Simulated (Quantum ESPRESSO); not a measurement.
# BaF2 (Frankdicksonite): phonons by level of theory, part 4 of 4

How much do the vibrations of BaF2 (Frankdicksonite) move from one level of theory to another?

Quantum ESPRESSO 7.5; DFT LDA, scalar-relativistic, plane waves, PseudoDojo norm-conserving pseudopotentials.

So far, mean static dielectric tensor (ions relaxed, fixed cell): step 6 (modes with the sum rule) 7.43; step 11 (PBE PseudoDojo norm-conserving, cell volume +10.2 %) 8.75.

### 14. Relaxation, vdW-DF-cx, GBRV ultrasoft

The potential files change with the level, under the same file names as before; they were made for another functional, which input_dft overrides.

This step: DFT vdW-DF-cx, scalar-relativistic, plane waves, GBRV ultrasoft pseudopotentials (Quantum ESPRESSO 7.5).

The input, relax.in:

```
&CONTROL
  calculation   = 'vc-relax'
  prefix        = 'x'
  outdir        = './tmp'
  pseudo_dir    = './pseudo'
  tprnfor       = .true.
  tstress       = .true.
  forc_conv_thr = 2.0d-05
  etot_conv_thr = 1.0d-07
  nstep         = 40
/
&SYSTEM
  ibrav       = 0
  nat         = 3
  ntyp        = 2
  ecutwfc     = 54
  ecutrho     = 324.0
  input_dft   = 'vdw-df-cx'
  occupations = 'fixed'
  nbnd        = 14
/
&ELECTRONS
  conv_thr         = 1.0d-11
  mixing_beta      = 0.7
  electron_maxstep = 100
/
&IONS
/
&CELL
  press_conv_thr = 0.2
/
ATOMIC_SPECIES
 Ba    137.3270  Ba.upf
 F      18.9984  F.upf
CELL_PARAMETERS angstrom
    -3.029968066    0.000000000    3.029968066
     0.000000000    3.029968066    3.029968066
    -3.029968066    3.029968066    0.000000000
ATOMIC_POSITIONS crystal
 Ba     0.000000000   0.000000000   0.000000000
 F      0.750000000   0.750000000   0.750000000
 F      0.250000000   0.250000000   0.250000000
K_POINTS automatic
 6 6 6 0 0 0
```

Launch:

```sh
$ OMP_NUM_THREADS=1 mpirun -n 4 pw.x -nk 4 -in relax.in > relax.out
```

The log of the run:

```text
[banners, grids, parts of the stress and lines that vanish by symmetry left out]
[banner, memory and clock lines left out]
Program PWSCF v.7.5

[...]
Exchange-correlation= VDW-DF-CX
                           (   1   4  27   0   1   0   0)
[...]
kinetic-energy cutoff     =      54.0000  Ry
     charge density cutoff     =     324.0000  Ry
     scf convergence threshold =      1.0E-11
[...]
energy convergence thresh.=      1.0E-07
     force convergence thresh. =      2.0E-05
     press convergence thresh. =      2.0E-01
     Exchange-correlation= VDW-DF-CX
                           (   1   4  27   0   1   0   0)
[...]
48 Sym. Ops., with inversion, found
[...]
number of k points=    16
[...]
End of self-consistent calculation
[...]
highest occupied, lowest unoccupied level (ev):     3.7551   10.9395
[...]
charge density cutoff     =     324.0000  Ry
     scf convergence threshold =      1.0E-13
[...]
press convergence thresh. =      2.0E-01
     Exchange-correlation= VDW-DF-CX
                           (   1   4  27   0   1   0   0)
[...]
48 Sym. Ops., with inversion, found
[...]
number of k points=    16
[...]
End of self-consistent calculation
[...]
highest occupied, lowest unoccupied level (ev):     3.1027    9.9878
!    total energy              =    -167.91924412 Ry
[...]
convergence has been achieved in  16 iterations
[...]
atom    1 type  1   force =     0.00000000    0.00000000    0.00000000
     atom    2 type  2   force =     0.00000000    0.00000000    0.00000000
     atom    3 type  2   force =     0.00000000   -0.00000000   -0.00000000
     Total force =     0.000000     Total SCF correction =     0.000000
[...]
total   stress  (Ry/bohr**3)                   (kbar)     P=       -0.02
[...]
XML data file, charge density, pseudopotentials, collected wavefunctions
```

The job ended after 77 s (4 MPI ranks of Intel Xeon Platinum 8375C at 2.90GHz (Ice Lake), shared host; 5.1 min of CPU time).

Relaxation path:

```tsv
step	energy less that of the first step (eV)	largest force (eV/Å)	pressure (GPa)	volume (Å³)
1	0.0000	0.0000	4.73	55.63
2	-0.0320	0.0000	2.90	56.99
3	-0.0508	0.0000	1.12	58.50
4	-0.0545	0.0000	0.09	59.50
5	-0.0545	0.0000	0.00	59.58
6	-0.0545	0.0000	0.00	59.58
7	-0.0552	0.0000	0.00	59.58
```

```tsv
conventional cell, symmetrised	before	after	change
a (Å)	6.060	6.200	+2.3 %
b (Å)	6.060	6.200	+2.3 %
c (Å)	6.060	6.200	+2.3 %
volume (Å³/atom)	18.54	19.86	+7.1 %
```

The relaxed structure:

```xyz
3
Lattice="-3.1000 0.0000 3.1000 0.0000 3.1000 3.1000 -3.1000 3.1000 0.0000" Properties=species:S:1:pos:R:3 pbc="T T T"
Ba    0.0000    0.0000    0.0000
F    -4.6501    4.6501    4.6501
F    -1.5500    1.5500    1.5500
```

Numbers from this step:

| Property | Result |
| --- | --- |
| volume per atom | 19.86 Å³ |
| pressure | -0.002 GPa |
| gap on the k-mesh | 6.885 eV |

The volume changes by +7.1 % from the cell with which this run began.

### 15. Self-consistent run for the response, vdW-DF-cx, GBRV ultrasoft

The input, scf.in:

```
&CONTROL
  calculation = 'scf'
  prefix      = 'x'
  outdir      = './tmp'
  pseudo_dir  = './pseudo'
  tprnfor     = .true.
  tstress     = .true.
/
&SYSTEM
  ibrav       = 0
  nat         = 3
  ntyp        = 2
  ecutwfc     = 45.0
  ecutrho     = 270.0
  input_dft   = 'vdw-df-cx'
  occupations = 'fixed'
  nbnd        = 14
/
&ELECTRONS
  conv_thr         = 1.0d-12
  mixing_beta      = 0.7
  electron_maxstep = 100
/
ATOMIC_SPECIES
 Ba    137.3270  Ba.upf
 F      18.9984  F.upf
CELL_PARAMETERS angstrom
    -3.100040216    0.000000000    3.100040216
     0.000000000    3.100040216    3.100040216
    -3.100040216    3.100040216    0.000000000
ATOMIC_POSITIONS crystal
 Ba     0.000000000   0.000000000   0.000000000
 F      0.750000000   0.750000000   0.750000000
 F      0.250000000   0.250000000   0.250000000
K_POINTS automatic
 8 8 8 0 0 0
```

Launch:

```sh
$ OMP_NUM_THREADS=1 mpirun -n 4 pw.x -nk 4 -in scf.in > scf.out
```

The log of the run:

```text
[banners, grids, parts of the stress and lines that vanish by symmetry left out]
[banner, memory and clock lines left out]
Program PWSCF v.7.5

[...]
Exchange-correlation= VDW-DF-CX
                           (   1   4  27   0   1   0   0)
[...]
kinetic-energy cutoff     =      45.0000  Ry
     charge density cutoff     =     270.0000  Ry
     scf convergence threshold =      1.0E-12
[...]
Exchange-correlation= VDW-DF-CX
                           (   1   4  27   0   1   0   0)
[...]
48 Sym. Ops., with inversion, found
[...]
number of k points=    29
[...]
End of self-consistent calculation
[...]
highest occupied, lowest unoccupied level (ev):     3.1207    9.9886
!    total energy              =    -167.91909938 Ry
[...]
convergence has been achieved in  17 iterations
[...]
atom    1 type  1   force =    -0.00000000   -0.00000000    0.00000000
     atom    2 type  2   force =    -0.00000000    0.00000000   -0.00000000
     atom    3 type  2   force =     0.00000000   -0.00000000    0.00000000
     Total force =     0.000000     Total SCF correction =     0.000000
[...]
total   stress  (Ry/bohr**3)                   (kbar)     P=       -0.06
[...]
XML data file, charge density, pseudopotentials, collected wavefunctions
```

Wall time 29 s (4 MPI ranks); 1.9 min of CPU time.

Numbers from this step:

| Property | Result |
| --- | --- |
| pressure | -0.006000 GPa |
| gap on the k-mesh | 6.868 eV |

### 16. Linear response at Γ, vdW-DF-cx, GBRV ultrasoft

It starts from a fresh copy of the ground state of step 15.

The input, ph.in:

```
phonons
&INPUTPH
  prefix = 'x'
  outdir = './tmp'
  fildyn = 'g.dyn'
  tr2_ph = 1.0d-18
  epsil  = .true.
/
0.000000000000 0.000000000000 0.000000000000
```

Launch:

```sh
$ OMP_NUM_THREADS=1 mpirun -n 4 ph.x -nk 4 -in ph.in > ph.out
```

The log of the run:

```text
[banners, grids, parts of the stress and lines that vanish by symmetry left out]
[banner, memory and clock lines left out]
Program PHONON v.7.5

[...]
Exchange-correlation= VDW-DF-CX
                           (   1   4  27   0   1   0   0)
[...]
kinetic-energy cut-off    =      45.0000  Ry
     charge density cut-off    =     270.0000  Ry
     convergence threshold     =      1.0E-18
[...]
Exchange-correlation= VDW-DF-CX
                           (   1   4  27   0   1   0   0)
[...]
q = (   0.0000000   0.0000000   0.0000000 )
     49 Sym.Ops. (with q -> -q+G )
     G cutoff =  469.4252  (  30155 G-vectors)     FFT grid: ( 45, 45, 45)
     G cutoff =  312.9501  (  16361 G-vectors)  smooth grid: ( 36, 36, 36)
     number of k points=    29
[...]
Mode symmetry, O_h (m-3m)  point group:
[...]
Dielectric constant
[...]
End of electric fields calculation
          Dielectric constant in cartesian axis
[...]
Effective charges Sum: Mean:        0.00056
[...]
Effective charges (d Force / dE) in cartesian axis with asr applied:
           atom    1  Ba    Mean Z*:        2.60385
[...]
atom    2  F     Mean Z*:       -1.30193
[...]
atom    3  F     Mean Z*:       -1.30193
[...]
q = (    0.000000000   0.000000000   0.000000000 )
[...]
freq (    1) =       0.193175 [THz] =       6.443627 [cm-1]
     freq (    2) =       0.193175 [THz] =       6.443627 [cm-1]
     freq (    3) =       0.193175 [THz] =       6.443627 [cm-1]
     freq (    4) =       5.470796 [THz] =     182.486116 [cm-1]
     freq (    5) =       5.470796 [THz] =     182.486116 [cm-1]
     freq (    6) =       5.470796 [THz] =     182.486116 [cm-1]
     freq (    7) =       7.283856 [THz] =     242.963283 [cm-1]
     freq (    8) =       7.283856 [THz] =     242.963283 [cm-1]
     freq (    9) =       7.283856 [THz] =     242.963283 [cm-1]
[...]
Mode symmetry, O_h (m-3m)  point group:
     freq (   1-   3) =          6.4  [cm-1]   --> T_1u G_15  G_4- I
     freq (   4-   6) =        182.5  [cm-1]   --> T_1u G_15  G_4- I
     freq (   7-   9) =        243.0  [cm-1]   --> T_2g G_25' G_5+ R
```

Run time: 3.1 min. Hardware: 4 MPI ranks; 13 min of CPU time.

This step gave:

```yaml
miss_of_the_charge_sum_rule: 5.60e-4 e
largest_acoustic_frequency_at_the_zone_centre_before_the_sum_rule: 6.44 cm⁻¹
highest_optical_zone_centre_mode_no_lo_to_term: 243.0 cm⁻¹
lowest_optical_zone_centre_mode: 182.5 cm⁻¹
mean_high_frequency_dielectric_constant: 2.368
largest_born_charge_in_size_third_of_the_trace: 2.604 e
```

Born charge (rows field, columns displacement), before the sum rule (e), principal values of the symmetric part by kind of site:

```tsv
atom	atoms with these values	low	middle	high	mean
Ba1	1	2.60	2.60	2.60	2.60
F2	2	-1.30	-1.30	-1.30	-1.30
```

In full for F2:

```
-1.30  0.00  0.00
 0.00 -1.30  0.00
 0.00  0.00 -1.30
```

The acoustic modes at Γ come out as far as 6.4 cm⁻¹ from zero, where they should vanish, a small numerical error; the Born charges miss their sum rule by 5.6e-4 e, which is good.

### 17. Zone-centre analysis, vdW-DF-cx, GBRV ultrasoft

The input, dynmat.in:

```
&INPUT
  fildyn = 'g.dyn'
  asr    = 'simple'
  fileig = 'dynmat.eig'
  lperm  = .true.
/
```

Launch:

```sh
$ dynmat.x -in dynmat.in > dynmat.out
```

The log of the run:

```text
[banners, grids, parts of the stress and lines that vanish by symmetry left out]
[banner, memory and clock lines left out]
Program DYNMAT v.7.5

     Reading Dynamical Matrix from file g.dyn
     ...Force constants read
     ...epsilon and Z* read
     A direction for q was not specified:TO-LO splitting will be absent

     Polarizability (A^3 units)
     multiply by 0.686887 for Clausius-Mossotti correction
         6.484254    0.000000    0.000000
         0.000000    6.484254   -0.000000
[...]
IR activities are in (D/A)^2/amu units

# mode   [cm-1]    [THz]      IR
    1     -0.00   -0.0000    0.0000
    2     -0.00   -0.0000    0.0000
[...]
8    242.99    7.2846    0.0000
    9    242.99    7.2846    0.0000

Electronic dielectric permittivity tensor (relative, adimensional)
[...]
... with zone-center polar mode contributions
[...]
-0.000000    8.017376   -0.000000
         0.000000   -0.000000    8.017376

[end of the log left out, with the tail of the file of modes that dynmat.x writes under the same name]
```

Run time: 0.58 s. Hardware: 1 thread.

Numbers from this step:

```yaml
mean_static_dielectric_constant: 8.017
```

Unit eigenvectors of the mass-weighted matrix after the sum rule; no LO-TO term. Modes at Γ, with each element's share of the kinetic energy:

```tsv
mode	frequency (cm⁻¹)	symmetry	Ba %	F %
1	0.0	acoustic	78	22
2	0.0	acoustic	78	22
3	0.0	acoustic	78	22
4	182.5	T1u	22	78
5	182.5	T1u	22	78
6	182.5	T1u	22	78
7	243.0	T2g	0	100
8	243.0	T2g	0	100
9	243.0	T2g	0	100
```

With vdW-DF-cx and GBRV ultrasoft the highest optical mode lies at 243 cm⁻¹, -6.1 % from the first level, in a cell 7.1 % larger.

### 18. A frozen mode, vdW-DF-cx, GBRV ultrasoft

The atoms are moved along one mode, by 0.015 Å at most in any Cartesian component, and the restoring forces give its frequency without the response code: a check of the response kernel of this functional.

The input, frozen.in:

```
&CONTROL
  calculation = 'scf'
  prefix      = 'x'
  outdir      = './tmp'
  pseudo_dir  = './pseudo'
  tprnfor     = .true.
/
&SYSTEM
  ibrav       = 0
  nat         = 3
  ntyp        = 2
  ecutwfc     = 45.0
  ecutrho     = 270.0
  input_dft   = 'vdw-df-cx'
  occupations = 'fixed'
  nbnd        = 14
/
&ELECTRONS
  conv_thr         = 1.0d-11
  mixing_beta      = 0.7
  electron_maxstep = 100
/
ATOMIC_SPECIES
 Ba    137.3270  Ba.upf
 F      18.9984  F.upf
CELL_PARAMETERS angstrom
    -3.100040216    0.000000000    3.100040216
     0.000000000    3.100040216    3.100040216
    -3.100040216    3.100040216    0.000000000
ATOMIC_POSITIONS crystal
 Ba     0.000000000   0.000000000   0.000000000
 F      0.752419323   0.752419323   0.747580677
 F      0.247580677   0.247580677   0.252419323
K_POINTS automatic
 8 8 8 0 0 0
```

Launch:

```sh
$ OMP_NUM_THREADS=1 mpirun -n 4 pw.x -nk 4 -in frozen.in > frozen.out
```

The log of the run:

```text
[banners, grids, parts of the stress and lines that vanish by symmetry left out]
[banner, memory and clock lines left out]
Program PWSCF v.7.5

[...]
Exchange-correlation= VDW-DF-CX
                           (   1   4  27   0   1   0   0)
[...]
kinetic-energy cutoff     =      45.0000  Ry
     charge density cutoff     =     270.0000  Ry
     scf convergence threshold =      1.0E-11
[...]
Exchange-correlation= VDW-DF-CX
                           (   1   4  27   0   1   0   0)
[...]
8 Sym. Ops., with inversion, found
[...]
number of k points=    95
[...]
End of self-consistent calculation
[...]
highest occupied, lowest unoccupied level (ev):     3.1222    9.9878
!    total energy              =    -167.91903115 Ry
[...]
convergence has been achieved in  16 iterations
[...]
atom    1 type  1   force =     0.00000000    0.00000000   -0.00000000
     atom    2 type  2   force =    -0.00000000   -0.00000000   -0.00240761
     atom    3 type  2   force =     0.00000000    0.00000000    0.00240761
     Total force =     0.003405     Total SCF correction =     0.000000

     XML data file, charge density, pseudopotentials, collected wavefunctions
```

It took 35 s on 4 MPI ranks; 2.3 min of CPU time.

This step gave:

```yaml
gap_on_the_k_mesh: 6.866 eV
frequency_from_the_forces: 243 cm⁻¹
frequency_from_linear_response: 243 cm⁻¹
```

The forces give 243.0 cm⁻¹ against 243.0 cm⁻¹ from linear response after the sum rule.

### 19. Check by a frozen phonon, vdW-DF-cx, GBRV ultrasoft

The atoms are moved along one mode, by 0.015 Å at most in any Cartesian component, and the restoring forces give its frequency without the response code: a check of the response kernel of this functional.

frozen.in: that of step 18 with these lines changed.

```diff
@@ -30,5 +30,5 @@
 ATOMIC_POSITIONS crystal
- Ba     0.000000000   0.000000000   0.000000000
- F      0.752419323   0.752419323   0.747580677
- F      0.247580677   0.247580677   0.252419323
+ Ba     0.000075473  -0.000524547  -0.000814117
+ F      0.749726227   0.751896164   0.752942483
+ F      0.249726227   0.251896164   0.252942483
 K_POINTS automatic
```

The log of the run:

```text
[banners, grids, parts of the stress and lines that vanish by symmetry left out]
[banner, memory and clock lines left out]
Program PWSCF v.7.5

[...]
Exchange-correlation= VDW-DF-CX
                           (   1   4  27   0   1   0   0)
[...]
kinetic-energy cutoff     =      45.0000  Ry
     charge density cutoff     =     270.0000  Ry
     scf convergence threshold =      1.0E-11
[...]
Exchange-correlation= VDW-DF-CX
                           (   1   4  27   0   1   0   0)
[...]
number of k points=   260
[...]
End of self-consistent calculation
[...]
highest occupied, lowest unoccupied level (ev):     3.1205    9.9881
!    total energy              =    -167.91902977 Ry
[...]
convergence has been achieved in  15 iterations
[...]
atom    1 type  1   force =    -0.00149938    0.00271577    0.00091177
     atom    2 type  2   force =     0.00078235   -0.00137590   -0.00050958
     atom    3 type  2   force =     0.00071704   -0.00133988   -0.00040219
     Total force =     0.003961     Total SCF correction =     0.000000

     XML data file, charge density, pseudopotentials, collected wavefunctions
```

The job ended after 55 s (4 MPI ranks).

Numbers from this step:

| Quantity | Value |
| --- | --- |
| gap on the k-mesh | 6.868 eV |
| frequency from the forces | 182.6 cm⁻¹ |
| frequency from linear response | 182.5 cm⁻¹ |

The forces give 182.6 cm⁻¹ against 182.5 cm⁻¹ from linear response after the sum rule.

### 20. The ladder

Simple sum rule. Levels:

```tsv
functional	potentials	ecutwfc (Ry)	k mesh	volume (Å³/atom)	pressure (GPa)	gap (eV)	optical mode 1 (cm⁻¹)	optical mode 2 (cm⁻¹)	optical mode 3 (cm⁻¹)	optical mode 4 (cm⁻¹)	optical mode 5 (cm⁻¹)	optical mode 6 (cm⁻¹)	mean ε∞	CPU time (s)
LDA	PseudoDojo norm-conserving	84	8x8x8	18.55	-0.01	6.712	202.2	202.2	202.2	258.8	258.8	258.8	2.449	874.1
PBE	PseudoDojo norm-conserving	84	8x8x8	20.44	0	6.685	166.4	166.4	166.4	232.8	232.8	232.8	2.322	1004
vdW-DF-cx	GBRV ultrasoft	45	8x8x8	19.86	-0.01	6.868	182.5	182.5	182.5	243	243	243	2.368	866.9
```

### 21. Summary of results

- space group after relaxation: Fm-3m
- volume per atom: 18.5 Å³
- gap on the k-mesh: 6.71 eV
- highest optical zone-centre mode (no LO-TO term): 258.8 cm⁻¹
- lowest optical zone-centre mode: 202.2 cm⁻¹
- highest mode moved by the LO-TO term: 352.1 cm⁻¹
- mean high-frequency dielectric constant: 2.45
- largest Born charge in size (third of the trace): 2.62 e
- mean static dielectric constant: 7.43
- imaginary optical modes at the zone centre, first level (no q mesh in this session): none
- highest listed optical mode, LDA with PseudoDojo NC: 258.8 cm⁻¹
- highest listed optical mode, PBE with PseudoDojo NC: 232.8 cm⁻¹
- highest listed optical mode, vdW-DF-cx with GBRV ultrasoft: 243.0 cm⁻¹

**Reading.** Counted from their means, the levels span 9.7 % in volume and 10.6 % in the highest listed mode. Levels with a larger cell give a softer mode. ε∞ runs from 2.322 to 2.449 over the levels. At the LDA level the optical modes of BaF2 (Frankdicksonite) at the zone centre (no LO-TO term) run from 202 to 259 cm⁻¹. Along the directions run, the highest mode that the macroscopic field moves lies at 352 cm⁻¹. Lattice motion raises the mean dielectric constant from 2.449 to 7.429. The Born charge of F is -1.309 e against a formal charge of -1, somewhat above it. Of the 6 optical modes, 3 are infrared active alone and 3 are Raman active alone; inversion symmetry keeps the two sets apart. These are harmonic frequencies at zero temperature: anharmonic shifts and linewidths and thermal expansion are left out. Spin-orbit coupling is left out, which can matter for the heavy elements here.

[Host names and launcher messages were left out of these logs when they were recorded.]

[Logs are printed without paths, hosts, clocks, repeated set-up lines and the standing remarks that a program may print on its own settings, such as how far it seeks lower states.]

[Hosts, paths, dates, database ids (printed as entryN), source tags and the programs' standing remarks are cut or masked in the printed files.]
